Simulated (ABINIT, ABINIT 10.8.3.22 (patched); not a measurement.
# A GW run on TaAgO3 (Pm-3m) in ABINIT, with inputs changed

Aim: change inputs of a GW run on TaAgO3 (Pm-3m) and see what moves.

Program: ABINIT 10.8.3.22 (patched build). Level of theory: PBEsol and many-body steps on it, plane waves. Results are calculated unless marked as measured.

Most raw output is cut from this account.

## (1) Starting point

It takes space group Pm-3m (No. 221, cubic). The conventional cell has a = 3.999 Å, b = 3.999 Å, c = 3.999 Å, α = 90.00°, β = 90.00°, γ = 90.00°. Nearest to Ta lie 6 O at 2.00 Å. Nearest to Ag lie 12 O at 2.83 Å. Nearest to O lie 2 Ta at 2.00 Å. Farther neighbours and most contacts between anions are not listed.

The cell and positions are those that the Materials Project relaxed with its own functionals (PBE, PBE+U or r2SCAN), kept fixed. Spin-orbit coupling is left out unless a step names it.

## (2) Screening, 2×2×2 mesh, 46 bands, screening to 87.1 eV

This step: ABINIT 10.8.3.22 (patched build); RPA screening on PBEsol, plane waves, norm-conserving pseudopotentials.

The RPA dielectric matrix is built and inverted for each q.

run.abi reads:

```
acell 3*1.0 Angstrom
rprim 
  3.999370000000 0.000000000000 0.000000000000
  0.000000000000 3.999370000000 0.000000000000
  0.000000000000 0.000000000000 3.999370000000
ntypat 3
znucl 73 47 8
natom 5
typat 1 2 3 3 3
xred 
  0.000000000000 0.000000000000 0.000000000000
  0.500000000000 0.500000000000 0.500000000000
  0.000000000000 0.000000000000 0.500000000000
  0.000000000000 0.500000000000 0.000000000000
  0.500000000000 0.000000000000 0.000000000000
pp_dirpath "pseudos"
pseudos "Ta.upf, Ag.upf, O.upf"
ecut 37
ngkpt 2 2 2
nshiftk 1
shiftk 0 0 0
kptopt 1
chksymbreak 0
istwfk *1
occopt 1
irdwfk 1
optdriver 3
nband 46
ecuteps 3.2
inclvkb 2
awtr 1
symchi 1
indata_prefix "in"
outdata_prefix "out"
tmpdata_prefix "tmp"
```

Command:

```bash
$ abinit run.abi > log
```

The job ended after 13 s (1 MPI rank of Arm Neoverse V1, shared host; peak memory 0.24 GiB).

Numbers from this step:

| Quantity | Value |
| --- | --- |
| ε∞ with local fields, on this mesh, along the program's q direction | 11.62 |
| the same without local fields | 12.00 |
| plasma frequency | 32.83 eV |
| plane waves in the screening matrix | 123 |

Local fields lower ε∞ by 3 %. On a Γ-centred mesh this coarse the value itself is usually too large, while a short band sum pulls it down.

## (3) Base

The self-energy is evaluated for the states that the input lists, and the levels follow from it, in one-shot runs by the linearised quasiparticle equation.

This step: G0W0 on PBEsol, plane waves, norm-conserving pseudopotentials.

run.abi: that of step 2 with these lines changed.

```diff
@@ -26,8 +26,19 @@
 irdwfk 1
-optdriver 3
+optdriver 4
 nband 46
+gwcalctyp 0
+ecutsigx 37
+symsigma 1
+nkptgw 3
+kptgw 
+  0.5000000000 0.5000000000 0.0000000000
+  0.0000000000 0.0000000000 0.0000000000
+  0.5000000000 0.0000000000 0.0000000000
+bdgw 
+  23 27
+  23 29
+  24 28
 ecuteps 3.2
-inclvkb 2
-awtr 1
-symchi 1
+irdscr 1
+ppmodel 1
 indata_prefix "in"
```

Command:

```bash
$ abinit run.abi > log
```

It took 9.5 s on 1 MPI rank; peak memory 0.27 GiB.

This step gave:

| Item | Value |
| --- | --- |
| G0W0 gap on the points computed | 2.589 eV |
| starting gap on the mesh | 1.588 eV |
| k of the valence top | 0.5, 0.5, 0 |
| k of the conduction bottom | 0, 0, 0 |
| Z at the valence top | 0.766 |
| Z at the conduction bottom | 0.832 |
| least direct G0W0 gap on the computed points | 3.701 eV |

The gap on the mesh goes from 1.59 eV to 2.59 eV, a correction of +1.00 eV.

## (4) Broadening of the poles

run.abi: that of step 3 with these lines changed.

```diff
@@ -43,2 +43,3 @@
 ppmodel 1
+zcut 0.01 eV
 indata_prefix "in"
```

Command:

```bash
$ abinit run.abi > log
```

The job ended after 9.5 s (1 MPI rank; peak memory 0.27 GiB).

This step gave:

```yaml
g0w0_gap_on_the_points_computed: 2.588 eV
starting_gap_on_the_mesh: 1.588 eV
k_of_the_valence_top: 0.5, 0.5, 0
k_of_the_conduction_bottom: 0, 0, 0
z_at_the_valence_top: 0.767
z_at_the_conduction_bottom: 0.832
least_direct_g0w0_gap_on_the_computed_points: 3.701 eV
```

Against G0W0 in ABINIT (2×2×2 mesh, 46 bands, screening to 87.1 eV, Godby-Needs plasmon pole), the gap moves by −0.001 eV.

## (5) No symmetry in the self-energy

run.abi: that of step 4 with these lines changed.

```diff
@@ -30,3 +30,3 @@
 ecutsigx 37
-symsigma 1
+symsigma 0
 nkptgw 3
@@ -43,3 +43,2 @@
 ppmodel 1
-zcut 0.01 eV
 indata_prefix "in"
```

Command:

```bash
$ abinit run.abi > log
```

Run time: 13 s. Hardware: 1 MPI rank; peak memory 0.28 GiB.

Numbers from this step:

| Item | Value |
| --- | --- |
| G0W0 gap on the points computed | 2.589 eV |
| starting gap on the mesh | 1.588 eV |
| k of the valence top | 0.5, 0.5, 0 |
| k of the conduction bottom | 0, 0, 0 |
| least direct G0W0 gap on the computed points | 3.7 eV |

Against G0W0 in ABINIT (2×2×2 mesh, 46 bands, screening to 87.1 eV, Godby-Needs plasmon pole), the gap moves by +0.000 eV.

## (6) Fewer bands in the self-energy

run.abi: that of step 5 with these lines changed.

```diff
@@ -27,6 +27,6 @@
 optdriver 4
-nband 46
+nband 31
 gwcalctyp 0
 ecutsigx 37
-symsigma 0
+symsigma 1
 nkptgw 3
```

Command:

```bash
$ abinit run.abi > log
```

Run time: 8.3 s. Hardware: 1 MPI rank; peak memory 0.27 GiB.

This step gave:

```yaml
g0w0_gap_on_the_points_computed: 2.997 eV
starting_gap_on_the_mesh: 1.588 eV
k_of_the_valence_top: 0.5, 0.5, 0
k_of_the_conduction_bottom: 0, 0, 0
z_at_the_valence_top: 0.772
z_at_the_conduction_bottom: 0.85
least_direct_g0w0_gap_on_the_computed_points: 3.880 eV
```

## (7) Exchange cutoff

run.abi: that of step 6 with these lines changed.

```diff
@@ -27,5 +27,5 @@
 optdriver 4
-nband 31
+nband 46
 gwcalctyp 0
-ecutsigx 37
+ecutsigx 74
 symsigma 1
```

Command:

```bash
$ abinit run.abi > log
```

Elapsed: 12 s, on 1 MPI rank; peak memory 0.38 GiB.

This step gave:

```
G0W0 gap on the points computed              : 2.592 eV
starting gap on the mesh                     : 1.588 eV
k of the valence top                         : 0.5, 0.5, 0
k of the conduction bottom                   : 0, 0, 0
Z at the valence top                         : 0.766
Z at the conduction bottom                   : 0.832
least direct G0W0 gap on the computed points : 3.703 eV
```

## (8) Smaller part of the screening matrix

run.abi: that of step 7 with these lines changed.

```diff
@@ -29,3 +29,3 @@
 gwcalctyp 0
-ecutsigx 74
+ecutsigx 37
 symsigma 1
@@ -40,3 +40,3 @@
   24 28
-ecuteps 3.2
+ecuteps 0.8
 irdscr 1
```

Command:

```bash
$ abinit run.abi > log
```

The job ended after 6.8 s (1 MPI rank; peak memory 0.27 GiB).

Numbers from this step:

- G0W0 gap on the points computed: 3.398 eV
- starting gap on the mesh: 1.588 eV
- k of the valence top: 0.5, 0.5, 0
- k of the conduction bottom: 0, 0, 0
- Z at the valence top: 0.816
- Z at the conduction bottom: 0.841
- least direct G0W0 gap on the computed points: 4.505 eV

## (9) Another k mesh than the file's

run.abi: that of step 8 with these lines changed.

```diff
@@ -18,3 +18,3 @@
 ecut 37
-ngkpt 2 2 2
+ngkpt 3 3 3
 nshiftk 1
@@ -40,3 +40,3 @@
   24 28
-ecuteps 0.8
+ecuteps 3.2
 irdscr 1
```

Command:

```bash
$ abinit run.abi > log
```

Wall time 2.6 s (1 MPI rank); peak memory 0.05 GiB.

The run stopped with an error after 2.6 s.

The program's words: hdr%kptrlatt_orig: [2, 0, 0, 0, 2, 0, 0, 0, 2] dtset%kptrlatt_orig: [3, 0, 0, 0, 3, 0, 0, 0, 3]

The fault put into this input: another k mesh than the file's.

## (10) A keyword of another program

run.abi: that of step 9 with these lines changed.

```diff
@@ -18,3 +18,3 @@
 ecut 37
-ngkpt 3 3 3
+ngkpt 2 2 2
 nshiftk 1
@@ -43,2 +43,3 @@
 ppmodel 1
+nomega 100
 indata_prefix "in"
```

Command:

```bash
$ abinit run.abi > log
```

Run time: 0.28 s. Hardware: 1 MPI rank; peak memory 0.05 GiB.

The run stopped with an error after 0.28 s.

The program's words: Found token: `NOMEGA` in the input file. This name is not one of the registered input variable names (see Action: check your input file. Perhaps you mistyped the input variable, or specified "img", although this was not permitted for this input variable.

The fault put into this input: a keyword of another program.

## (11) The runs together

Times are wall times on 1 MPI rank of Arm Neoverse V1, shared host, good to a factor of about two. A run's time includes the screening step that it read.

| run | mesh | bands | screening cutoff (eV) | DFT gap (eV) | gap on the mesh (eV) | direct (eV) | ε∞ used | time |
| --- | --- | --- | --- | --- | --- | --- | --- | --- |
| base | 2×2×2 | 46 | 87.1 | 1.588 | 2.589 | 3.701 | 11.62 | 22 s |
| broadening of the poles | 2×2×2 | 46 | 87.1 | 1.588 | 2.588 | 3.701 | 11.62 | 22 s |
| no symmetry in the self-energy | 2×2×2 | 46 | 87.1 | 1.588 | 2.589 | 3.700 | 11.62 | 26 s |
| fewer bands in the self-energy | 2×2×2 | 31 | 87.1 | 1.588 | 2.997 | 3.880 | 11.62 | 21 s |
| exchange cutoff | 2×2×2 | 46 | 87.1 | 1.588 | 2.592 | 3.703 | 11.62 | 24 s |
| smaller part of the screening matrix | 2×2×2 | 46 | 21.8 | 1.588 | 3.398 | 4.505 | 11.62 | 20 s |

## (12) Results

```yaml
base: 2.589 eV
broadening_of_the_poles: 2.588 eV
no_symmetry_in_the_self_energy: 2.589 eV
fewer_bands_in_the_self_energy: 2.997 eV
exchange_cutoff: 2.592 eV
smaller_part_of_the_screening_matrix: 3.398 eV
known_limits: not at the basis limit; d shell near the gap, gap tends to lie low; no spin-orbit coupling; coarse k mesh
```

Broadening of the poles: no change against base (keys changed: zcut). No symmetry in the self-energy: no change against base (keys changed: symsigma). Fewer bands in the self-energy: +0.408 eV against base (keys changed: nband). Exchange cutoff: +0.003 eV against base (keys changed: ecutsigx). Smaller part of the screening matrix: +0.809 eV against base (keys changed: ecuteps). Bands and cutoff are finite, so the gap is not at the basis limit. The miss can reach some tenths of an eV and take either sign; the mesh is an error of its own. In the G0W0 runs levels were corrected at 3 k points alone, so a gap called «on the mesh» is the least over those, and an edge elsewhere would be missed. The 2×2×2 mesh is coarse for this cell, which bears on the long-range parts of exchange and screening. This is the ideal cubic cell; many perovskites, halides above all, are cubic only on average, and local tilts or off-centring can widen the gap. A d shell, filled or nearly so, lies near the gap. One-shot GW converges very slowly in bands there, not always from below, and on a semilocal start the gap tends to come out low; starts rich in exact exchange can overshoot instead. The many-body steps are scalar-relativistic: spin-orbit coupling is not in them.

[Paths, hosts, dates, memory and timing lines, banners, echoed tables and standing remarks are left out of the program output.]

[Logs are printed without paths, hosts, clocks, repeated set-up lines and the standing remarks that a program may print on its own settings, such as how far it seeks lower states.]

[Runs of the session that timed out or met a known fault of the program may be left out.]

[Hosts, paths, dates, database ids (printed as entryN), source tags and the programs' standing remarks are cut or masked in the printed files.]

[G0W0 gaps are taken among the corrected bands and points alone; a level outside them can change the order at an edge.]

[Where the unnamed code stands beside ABINIT at settings called matched, ABINIT's density can come from a denser mesh and the files from another edition; pairs whose starting gaps differed by over 0.03 eV were left out, so agreement reads better than it is.]
